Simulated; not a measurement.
**The interstitial Mg_i (void) in LiF (Fm-3m) at charge 0**

Aim: the structure, spin and electronic states of Mg_i (void) in LiF (Fm-3m) with charge 0. The model is a cell of 54 host atoms with 1 Mg put in.

Calculated with an electronic-structure code; plane-wave PAW DFT, PBEsol; relaxation and single points of a defect supercell.

## (1) The structure

The cell holds 55 atoms: 27 Li, 27 F and 1 Mg. Cell: a = 8.499 Å, b = 8.499 Å, c = 8.499 Å, α = 60.0°, β = 60.0°, γ = 60.0°. It derives from LiF (space group Fm-3m). Nearest the centre at fractional (0.083, 0.750, 0.750): Mg55 at 0.00 Å, Li17 at 1.73 Å, F54 at 1.73 Å, F16 at 1.73 Å, F12 at 1.73 Å, Li5 at 1.73 Å, Li13 at 1.73 Å, Li35 at 1.73 Å.

Screening for the image-charge correction: ε∞ = 2.09, ε0 = 9.46, from a response run on this crystal (DFPT, PBEsol) at that run's own cell.

The cell's shortest repeat is 8.5 Å.

## (2) Relaxation, PBEsol

Random displacements of about 0.05 Å break the site symmetry at the start, so that the relaxation can reach a distorted minimum if there is one. Forces are taken at one point at (¼, ¼, ¼).

q0.relax/input.yaml reads:

```yaml
crystal:
  lattice:
    - [0.0, 6.00988155, 6.00988155]
    - [6.00988155, 0.0, 6.00988155]
    - [6.00988155, 6.00988155, 0.0]
  atoms:
    - { symbol: Li, position: [0.0, 0.0, 0.0] }
    - { symbol: F, position: [0.16666667, 0.16666667, 0.16666667] }
    - { symbol: Li, position: [0.0, 0.0, 0.33333333] }
    - { symbol: F, position: [0.16666667, 0.16666667, 0.5] }
    - { symbol: Li, position: [0.0, 0.0, 0.66666667] }
    - { symbol: F, position: [0.16666667, 0.16666667, 0.83333333] }
    - { symbol: Li, position: [0.0, 0.33333333, 0.0] }
    - { symbol: F, position: [0.16666667, 0.5, 0.16666667] }
    - { symbol: Li, position: [0.0, 0.33333333, 0.33333333] }
    - { symbol: F, position: [0.16666667, 0.5, 0.5] }
    - { symbol: Li, position: [0.0, 0.33333333, 0.66666667] }
    - { symbol: F, position: [0.16666667, 0.5, 0.83333333] }
    - { symbol: Li, position: [0.0, 0.66666667, 0.0] }
    - { symbol: F, position: [0.16666667, 0.83333333, 0.16666667] }
    - { symbol: Li, position: [0.0, 0.66666667, 0.33333333] }
    - { symbol: F, position: [0.16666667, 0.83333333, 0.5] }
    - { symbol: Li, position: [0.0, 0.66666667, 0.66666667] }
    - { symbol: F, position: [0.16666667, 0.83333333, 0.83333333] }
    - { symbol: Li, position: [0.33333333, 0.0, 0.0] }
    - { symbol: F, position: [0.5, 0.16666667, 0.16666667] }
    - { symbol: Li, position: [0.33333333, 0.0, 0.33333333] }
    - { symbol: F, position: [0.5, 0.16666667, 0.5] }
    - { symbol: Li, position: [0.33333333, 0.0, 0.66666667] }
    - { symbol: F, position: [0.5, 0.16666667, 0.83333333] }
    - { symbol: Li, position: [0.33333333, 0.33333333, 0.0] }
    - { symbol: F, position: [0.5, 0.5, 0.16666667] }
    - { symbol: Li, position: [0.33333333, 0.33333333, 0.33333333] }
    - { symbol: F, position: [0.5, 0.5, 0.5] }
    - { symbol: Li, position: [0.33333333, 0.33333333, 0.66666667] }
    - { symbol: F, position: [0.5, 0.5, 0.83333333] }
    - { symbol: Li, position: [0.33333333, 0.66666667, 0.0] }
    - { symbol: F, position: [0.5, 0.83333333, 0.16666667] }
    - { symbol: Li, position: [0.33333333, 0.66666667, 0.33333333] }
    - { symbol: F, position: [0.5, 0.83333333, 0.5] }
    - { symbol: Li, position: [0.33333333, 0.66666667, 0.66666667] }
    - { symbol: F, position: [0.5, 0.83333333, 0.83333333] }
    - { symbol: Li, position: [0.66666667, 0.0, 0.0] }
    - { symbol: F, position: [0.83333333, 0.16666667, 0.16666667] }
    - { symbol: Li, position: [0.66666667, 0.0, 0.33333333] }
    - { symbol: F, position: [0.83333333, 0.16666667, 0.5] }
    - { symbol: Li, position: [0.66666667, 0.0, 0.66666667] }
    - { symbol: F, position: [0.83333333, 0.16666667, 0.83333333] }
    - { symbol: Li, position: [0.66666667, 0.33333333, 0.0] }
    - { symbol: F, position: [0.83333333, 0.5, 0.16666667] }
    - { symbol: Li, position: [0.66666667, 0.33333333, 0.33333333] }
    - { symbol: F, position: [0.83333333, 0.5, 0.5] }
    - { symbol: Li, position: [0.66666667, 0.33333333, 0.66666667] }
    - { symbol: F, position: [0.83333333, 0.5, 0.83333333] }
    - { symbol: Li, position: [0.66666667, 0.66666667, 0.0] }
    - { symbol: F, position: [0.83333333, 0.83333333, 0.16666667] }
    - { symbol: Li, position: [0.66666667, 0.66666667, 0.33333333] }
    - { symbol: F, position: [0.83333333, 0.83333333, 0.5] }
    - { symbol: Li, position: [0.66666667, 0.66666667, 0.66666667] }
    - { symbol: F, position: [0.83333333, 0.83333333, 0.83333333] }
    - { symbol: Mg, position: [0.083333, 0.75, 0.75] }
  host:
    repeats: [3, 3, 3]
    atoms:
      - { symbol: Li, position: [0.0, 0.0, 0.0] }
      - { symbol: F, position: [0.5, 0.5, 0.5] }
basis:
  ecutwfc: 420
  xc_grid: 2
hamiltonian:
  xc: pbesol
  pseudopotentials: { kind: paw, paw: { folder: soft_1 }, xc_functional: pbe }
kpoints:
  mp_grid: { grid: [1, 1, 1], shift: [0.25, 0.25, 0.25] }
scf:
  occupations: { method: fixed }
  max_iter: 60
output:
  forces: true
  charged_corrections:
    epsilon: 2.09
    static_epsilon: 9.46
    defect_position: [0.083333, 0.75, 0.75]
relax:
  f_tol: 0.02
  max_steps: 80
  random_displacement: { amplitude: 0.05, seed: 1391 }
checkpoint:
  write: "../q0.relax.run"
  compress: false
  write_wavefunctions: true
  write_every: 100000
```

The run is started by

```sh
dft run input.yaml --threads 4 --pin off --max-ram 7536MiB --backend cpu --events-out ev --progress --plain --runs-dir out
```

Numbers of over 12 decimals in the logs are rounded to 6 here.

Output:

```text
[... repeated set-up lines and file paths are left out, and long positions are rounded to six places ...]
Engine: dft, aarch64-unknown-linux-gnu
Pseudopotentials: kind: paw
Pseudopotential: Li, paw, valence charge 3, recommended cutoff 420 eV (normal), soft_1/Li.paw
Pseudopotential: F, paw, valence charge 7, recommended cutoff 420 eV (normal), soft_1/F.paw
Pseudopotential: Mg, paw, valence charge 10, recommended cutoff 420 eV (normal), soft_1/Mg.paw
Functional definition: PBEsol
  exchange = pbesol_x
  correlation = pbesol_c
Crystal: 55 atoms, lattice volume = 434.138 Å³
Basis set: ecut = 420 eV, 8441 PW (Γ), exchange–correlation on 120×120×120 points (8 copies of the dense FFT grid, shifted against one another)
Bands: 195, of which v1, the nominal top of the filled ones, is band 140 counted from 1 (139 counted from 0)
Symmetry: 1 space group operations
k-points: 1
Non-local potential: Li, projectors of the file, l = 0: 3, l = 1: 2, l = 2: 1
Non-local potential: F, projectors of the file, l = 0: 2, l = 1: 2, l = 2: 1
Non-local potential: Mg, projectors of the file, l = 0: 3, l = 1: 2, l = 2: 1
PAW form: soft (Blöchl's): semilocal exchange-correlation on the pseudo side does not see the compensation charge
PAW frozen core: F, regenerated for the run's functional, and the local potential with it (the file was generated under x = pbe(κ = 0.804, μ = 0.219515), c = pbe(β = 0.066725))
PAW frozen core: Mg, regenerated for the run's functional, and the local potential with it (the file was generated under x = pbe(κ = 0.804, μ = 0.219515), c = pbe(β = 0.066725))
PAW one-centre angular grid: Li, 110 points (default); XC on 64 Gauss nodes
PAW one-centre angular grid: F, 110 points (default); XC on 64 Gauss nodes
PAW one-centre angular grid: Mg, 110 points (default); XC on 64 Gauss nodes
Initial density: superposition of atomic densities (chi_scale 0.1, normalization cell, long waves kept (reshape's long-wave potential 0.61 eV rms))
Initial wavefunctions: pseudopotential atomic-orbital guess
Functional: x = pbesol(κ = 0.804, μ = 0.123457), c = pbesol(β = 0.046)
SCF iter   1: F=—  HF=-29079.093655 eV  |F-HF|=—  |Δ(HF+E_count)|=         —  Δρ=8.78e-2  dr2=3.94e1  ethr=3.10e-3  ⟨swp⟩=5.0  Hψ=670  notcnv=0  defer=52
preconditioner: auto → Resta (q_TF=auto, 2.536 Å⁻¹)  ε∞=3.0  [insulator: Δε(μ)=2.217 eV  Ē_g=18.486 eV  n_scr=112 (ndim 8)  ℏωp=25.8 eV  f_vac=0.000  ε∞_Penn≈3.0]
SCF iter   2: F=—  HF=-29071.439413 eV  |F-HF|=—  |Δ(HF+E_count)|=    7.65e0  Δρ=3.98e-2  dr2=6.29e0  ethr=3.10e-3  ⟨swp⟩=4.0  Hψ=354  notcnv=0  defer=51
SCF iter   3: F=—  HF=-29071.255637 eV  |F-HF|=—  |Δ(HF+E_count)|=   1.84e-1  Δρ=1.51e-2  dr2=6.03e-1  ethr=2.25e-3  ⟨swp⟩=2.0  Hψ=331  notcnv=0  defer=51
SCF iter   4: F=—  HF=-29071.270153 eV  |F-HF|=—  |Δ(HF+E_count)|=   1.45e-2  Δρ=5.11e-3  dr2=8.47e-2  ethr=2.15e-4  ⟨swp⟩=2.0  Hψ=346  notcnv=0  defer=52
SCF iter   5: F=—  HF=-29071.288617 eV  |F-HF|=—  |Δ(HF+E_count)|=   1.85e-2  Δρ=1.19e-3  dr2=4.10e-3  ethr=3.02e-5  ⟨swp⟩=3.0  Hψ=292  notcnv=0  defer=53
SCF iter   6: F=—  HF=-29071.289895 eV  |F-HF|=—  |Δ(HF+E_count)|=   1.28e-3  Δρ=5.67e-4  dr2=9.20e-4  ethr=1.46e-6  ⟨swp⟩=2.0  Hψ=258  notcnv=0  defer=53
SCF iter   7: F=—  HF=-29071.290080 eV  |F-HF|=—  |Δ(HF+E_count)|=   1.85e-4  Δρ=1.96e-4  dr2=1.21e-4  ethr=3.29e-7  ⟨swp⟩=2.0  Hψ=258  notcnv=0  defer=53
SCF iter   8: F=-29071.290096 eV  HF=-29071.290096 eV  |F-HF|=4.41e-7  |Δ(HF+E_count)|=   1.59e-5  Δρ=4.55e-5  dr2=6.97e-6  ethr=3.57e-9  ⟨swp⟩=2.0  Hψ=674  notcnv=0
SCF 1 converged in 8 iterations: F = -29071.290096 eV  dr2 = 6.97e-6
  greatest PAW one-centre occupation: 1.002 electrons in one spin orbital (limit 2), on the Mg atom at site 54 (counted from 0), in its partial waves of l = 1
relax step   1: F+E_penalty+E_count = -29071.29009629 eV  Δ(F+E_penalty+E_count) = +0.000e0 eV  max|allowed force component| = 4.244e0 eV/Å  Δτ_max = 0.0000 Å  (8 SCF iters, dr2 threshold 1.00e-5 eV, accepted)
[... the SCF cycles and remarks between the steps are left out from here to the last step ...]
relax step   2: F+E_penalty+E_count = -29074.07844824 eV  Δ(F+E_penalty+E_count) = -2.788e0 eV  max|allowed force component| = 3.357e0 eV/Å  Δτ_max = 0.0904 Å  (5 SCF iters, dr2 threshold 1.00e-4 eV, accepted)
relax step   3: F+E_penalty+E_count = -29077.73737362 eV  Δ(F+E_penalty+E_count) = -3.659e0 eV  max|allowed force component| = 1.998e0 eV/Å  Δτ_max = 0.2000 Å  (6 SCF iters, dr2 threshold 1.00e-4 eV, accepted)
relax step   4: F+E_penalty+E_count = -29079.83601310 eV  Δ(F+E_penalty+E_count) = -2.099e0 eV  max|allowed force component| = 8.235e-1 eV/Å  Δτ_max = 0.1983 Å  (6 SCF iters, dr2 threshold 1.00e-4 eV, accepted)
relax step   5: F+E_penalty+E_count = -29080.48624138 eV  Δ(F+E_penalty+E_count) = -6.502e-1 eV  max|allowed force component| = 3.239e-1 eV/Å  Δτ_max = 0.2000 Å  (6 SCF iters, dr2 threshold 1.00e-4 eV, accepted)
relax step   6: F+E_penalty+E_count = -29080.69753662 eV  Δ(F+E_penalty+E_count) = -2.113e-1 eV  max|allowed force component| = 2.962e-1 eV/Å  Δτ_max = 0.2000 Å  (7 SCF iters, dr2 threshold 1.62e-5 eV, accepted)
relax step   7: F+E_penalty+E_count = -29080.88701295 eV  Δ(F+E_penalty+E_count) = -1.895e-1 eV  max|allowed force component| = 2.979e-1 eV/Å  Δτ_max = 0.2000 Å  (7 SCF iters, dr2 threshold 1.36e-5 eV, accepted)
relax step   8: F+E_penalty+E_count = -29081.03184886 eV  Δ(F+E_penalty+E_count) = -1.448e-1 eV  max|allowed force component| = 2.135e-1 eV/Å  Δτ_max = 0.2000 Å  (6 SCF iters, dr2 threshold 7.42e-5 eV, accepted)
relax step   9: F+E_penalty+E_count = -29081.06330254 eV  Δ(F+E_penalty+E_count) = -3.145e-2 eV  max|allowed force component| = 2.403e-1 eV/Å  Δτ_max = 0.1072 Å  (6 SCF iters, dr2 threshold 2.34e-5 eV, accepted)
relax step  10: F+E_penalty+E_count = -29081.09067759 eV  Δ(F+E_penalty+E_count) = -2.738e-2 eV  max|allowed force component| = 1.131e-1 eV/Å  Δτ_max = 0.0480 Å  (5 SCF iters, dr2 threshold 2.97e-5 eV, accepted)
relax step  11: F+E_penalty+E_count = -29081.10690176 eV  Δ(F+E_penalty+E_count) = -1.622e-2 eV  max|allowed force component| = 4.385e-1 eV/Å  Δτ_max = 0.1907 Å  (8 SCF iters, dr2 threshold 2.83e-6 eV, accepted)
relax step  12: F+E_penalty+E_count = -29081.13041765 eV  Δ(F+E_penalty+E_count) = -2.352e-2 eV  max|allowed force component| = 1.139e-1 eV/Å  Δτ_max = 0.0292 Å  (5 SCF iters, dr2 threshold 4.26e-5 eV, accepted)
relax step  13: F+E_penalty+E_count = -29081.11542680 eV  Δ(F+E_penalty+E_count) = +1.499e-2 eV  max|allowed force component| = 2.958e-1 eV/Å  Δτ_max = 0.2000 Å  (8 SCF iters, dr2 threshold 8.77e-7 eV, rejected (line search))
relax step  14: F+E_penalty+E_count = -29081.15657076 eV  Δ(F+E_penalty+E_count) = -2.615e-2 eV  max|allowed force component| = 5.682e-2 eV/Å  Δτ_max = 0.0966 Å  (8 SCF iters, accepted)
relax step  15: F+E_penalty+E_count = -29081.17035965 eV  Δ(F+E_penalty+E_count) = -1.379e-2 eV  max|allowed force component| = 4.866e-2 eV/Å  Δτ_max = 0.1000 Å  (8 SCF iters, accepted)
relax step  16: F+E_penalty+E_count = -29081.17181412 eV  Δ(F+E_penalty+E_count) = -1.454e-3 eV  max|allowed force component| = 4.744e-2 eV/Å  Δτ_max = 0.0412 Å  (7 SCF iters, dr2 threshold 5.89e-7 eV, accepted)
relax step  17: F+E_penalty+E_count = -29081.17382001 eV  Δ(F+E_penalty+E_count) = -2.006e-3 eV  max|allowed force component| = 2.167e-2 eV/Å  Δτ_max = 0.0178 Å  (5 SCF iters, dr2 threshold 1.65e-6 eV, accepted)
relax step  18: F+E_penalty+E_count = -29081.17677492 eV  Δ(F+E_penalty+E_count) = -2.955e-3 eV  max|allowed force component| = 1.917e-2 eV/Å  Δτ_max = 0.0499 Å  (8 SCF iters, accepted)
SCF iter   1: F=—  HF=-29081.183310 eV  |F-HF|=—  |Δ(HF+E_count)|=         —  Δρ=2.34e-3  dr2=3.32e-2  ethr=1.20e-4  ⟨swp⟩=5.0  Hψ=361  notcnv=0  defer=52
SCF iter   2: F=—  HF=-29081.177023 eV  |F-HF|=—  |Δ(HF+E_count)|=   6.29e-3  Δρ=1.11e-3  dr2=4.22e-3  ethr=1.18e-5  ⟨swp⟩=2.0  Hψ=317  notcnv=0  defer=53
SCF iter   3: F=—  HF=-29081.176411 eV  |F-HF|=—  |Δ(HF+E_count)|=   6.13e-4  Δρ=3.92e-4  dr2=4.29e-4  ethr=1.51e-6  ⟨swp⟩=2.0  Hψ=262  notcnv=0  defer=51
SCF iter   4: F=—  HF=-29081.176358 eV  |F-HF|=—  |Δ(HF+E_count)|=   5.23e-5  Δρ=1.12e-4  dr2=4.46e-5  ethr=1.53e-7  ⟨swp⟩=2.0  Hψ=260  notcnv=0  defer=48
SCF iter   5: F=—  HF=-29081.176972 eV  |F-HF|=—  |Δ(HF+E_count)|=   6.14e-4  Δρ=2.45e-5  dr2=2.41e-6  ethr=1.59e-8  ⟨swp⟩=2.0  Hψ=286  notcnv=0  defer=47
SCF iter   6: F=—  HF=-29081.176972 eV  |F-HF|=—  |Δ(HF+E_count)|=   7.06e-9  Δρ=1.76e-5  dr2=8.09e-7  ethr=8.60e-10  ⟨swp⟩=2.0  Hψ=285  notcnv=0  defer=47
SCF iter   7: F=-29081.176972 eV  HF=-29081.176972 eV  |F-HF|=8.93e-9  |Δ(HF+E_count)|=   2.00e-7  Δρ=2.82e-6  dr2=2.32e-8  ethr=3.57e-11  ⟨swp⟩=3.0  Hψ=620  notcnv=0
SCF 19 converged in 7 iterations: F = -29081.176972 eV  dr2 = 2.32e-8
relax step  19: F+E_penalty+E_count = -29081.17697220 eV  Δ(F+E_penalty+E_count) = -1.973e-4 eV  max|allowed force component| = 1.278e-2 eV/Å  Δτ_max = 0.0245 Å  (7 SCF iters, accepted)
NSCF: frozen V_eff on 1 k-points
the band table was solved once a step of the walk had ended and its energy, with any forces and stress, was formed, with the checks that follow a solve (905 applications of the Hamiltonian). They found nothing against the state; [...]
SCF converged after 7 iterations
Free energy (F): -29081.176972 eV
Harris-Foulkes:  -29081.176972 eV  (|F-HF|=8.93e-9)
Internal energy: -29081.176972 eV  (E = F + TS)
E sigma→0 (E₀):  -29081.176972 eV
Fermi energy:    8.546163 eV
--- Per-component energies (eV) ---
  E_band       = -3383.596943
  E_kinetic    = 5919.185197
  E_local      = -19028.638271  (includes V_loc(G=0)·N_el)
  E_nonlocal   = 2041.996471
  E_hartree    = 6589.906226
  E_xc         = -2350.755664
  E_vxc        = -3037.571540  (∫ρ·V_xc dr)
  E_paw        = -6257.064260  (= ΣΔE_a)
  E_vpaw       = -2458.407276  (= ΣTr[D̂ρ^β])
  E_aug_tail   = 0.025741  (compensation charges beyond the density's cutoff)
  E_ewald      = -15997.037225
  E_core_change = 1.204814  (= ΣΔE_core)
  E_smearing   = -0.000000  (= −TS)
  E_closure    = 0.000000  (closes the sum)
  Σ components = -29081.176972   (vs F -29081.176972, Δ=0.00e0)
--- Forces (eV/Å), atoms counted from 1 ---
  atom   1  Li     0.01242503    -0.00162554    -0.00141689
  atom   2  F      0.00187779     0.00412836     0.00452850
  [... 2 atoms left out ...]
  atom   5  Li     0.00542153    -0.00508018     0.00434439
  [... 6 atoms left out ...]
  atom  12  F      0.00039973    -0.01038099    -0.00430611
  atom  13  Li     0.00538165     0.00416819    -0.00536173
  [... 2 atoms left out ...]
  atom  16  F      0.00017229    -0.00423934    -0.01079947
  atom  17  Li    -0.00027773    -0.00199650    -0.00210452
  atom  18  F     -0.00174615    -0.00012553    -0.00073485
  [... 16 atoms left out ...]
  atom  35  Li    -0.00252679     0.00415798     0.00450894
  [... 12 atoms left out ...]
  atom  48  F      0.00412075     0.00279065     0.00492842
  [... 5 atoms left out ...]
  atom  54  F     -0.00655799     0.00229204     0.00267329
  atom  55  Mg     0.00287828     0.00183789     0.00196989
  max |Σ_I F_I| component: 9.72e-5 eV/Å
--- Band table (eV) ---
  k-point 0: bands = ["-67.5173", "-39.0243", "-38.9853", "-38.9851", [... 187 left out ...] "18.7575", "18.8419", "18.8452", "18.9908"]
--- Relaxed structure (19 steps of the walk, 18 accepted, 0 SCFs on fresh bases) ---
  F+E_penalty+E_count = -29081.17697220 eV   max|allowed force component| = 1.278e-2 eV/Å
  atoms:
    - { symbol: Li, position: [0.000569, 0.002977, 0.004532] }
    - { symbol: F, position: [0.167981, 0.168625, 0.170181] }
    [... 2 atoms left out ...]
    - { symbol: Li, position: [-0.001204, 0.025103, 0.667138] }
    [... 6 atoms left out ...]
    - { symbol: F, position: [0.191843, 0.498402, 0.859654] }
    - { symbol: Li, position: [-0.001195, 0.665612, 0.026632] }
    [... 2 atoms left out ...]
    - { symbol: F, position: [0.191841, 0.858125, 0.499958] }
    - { symbol: Li, position: [-0.077097, 0.589747, 0.591292] }
    - { symbol: F, position: [0.171538, 0.838411, 0.839952] }
    [... 16 atoms left out ...]
    - { symbol: Li, position: [0.358427, 0.665397, 0.666953] }
    [... 12 atoms left out ...]
    - { symbol: F, position: [0.808337, 0.474665, 0.842430] }
    [... 5 atoms left out ...]
    - { symbol: F, position: [0.831426, 0.858408, 0.860000] }
    - { symbol: Mg, position: [0.031430, 0.698404, 0.699932] }
```

Elapsed: 53 s, on 4 threads of Arm Neoverse V2, shared host; peak memory 0.81 GiB.

Relaxation path:

```csv
step,energy less that of the first step (eV),largest force component (eV/Å)
1,0.0000,4.2444
2,-2.7884,3.3572
3,-6.4473,1.9975
4,-8.5459,0.8235
5,-9.1961,0.3239
6,-9.4074,0.2962
7,-9.5969,0.2979
8,-9.7418,0.2135
9,-9.7732,0.2403
10,-9.8006,0.1131
11,-9.8168,0.4385
12,-9.8403,0.1139
13,-9.8253,0.2958
14,-9.8665,0.0568
15,-9.8803,0.0487
16,-9.8817,0.0474
17,-9.8837,0.0217
18,-9.8867,0.0192
19,-9.8869,0.0128
```

Relaxation step 13 was tried and not accepted.

The atoms that moved most (Å, from the sites as typed, ahead of the random displacement, the mean shift of all atoms taken out):

```csv
atom,dx,dy,dz,length
Li17,-0.916,-0.917,-0.917,1.587
Mg55,-0.612,-0.613,-0.613,1.061
F16,0.148,0.151,0.309,0.374
F54,0.310,0.148,0.148,0.374
F12,0.148,0.309,0.151,0.374
F52,-0.099,-0.294,-0.096,0.324
F48,-0.099,-0.096,-0.293,0.324
F10,-0.290,-0.095,-0.095,0.319
```

The largest force component ends at 0.0128 eV/Å, within the tolerance of 0.02 eV/Å. The energy fell by 9.89 eV, counted from the randomly displaced start.

Neighbours of Mg55 at the end:

```csv
atom,distance (Å)
F54,1.953
F16,1.954
F12,1.954
Li17,2.261
Li5,2.529
Li13,2.529
Li35,2.530
F10,2.769
F48,2.772
F52,2.772
```

[end of part 1 of 2]

[Logs are printed without paths, hosts, clocks, repeated set-up lines and the standing remarks that a program may print on its own settings, such as how far it seeks lower states.]

[Hosts, paths, dates, database ids (printed as entryN), source tags and the programs' standing remarks are cut or masked in the printed files.]

[A defect's name tells the site on which it was built; relaxed atoms can leave that site.]

[For some hosts the program warned that the k-mesh of the response run may be too coarse for force constants and the static dielectric constant; such warnings are not shown here.]
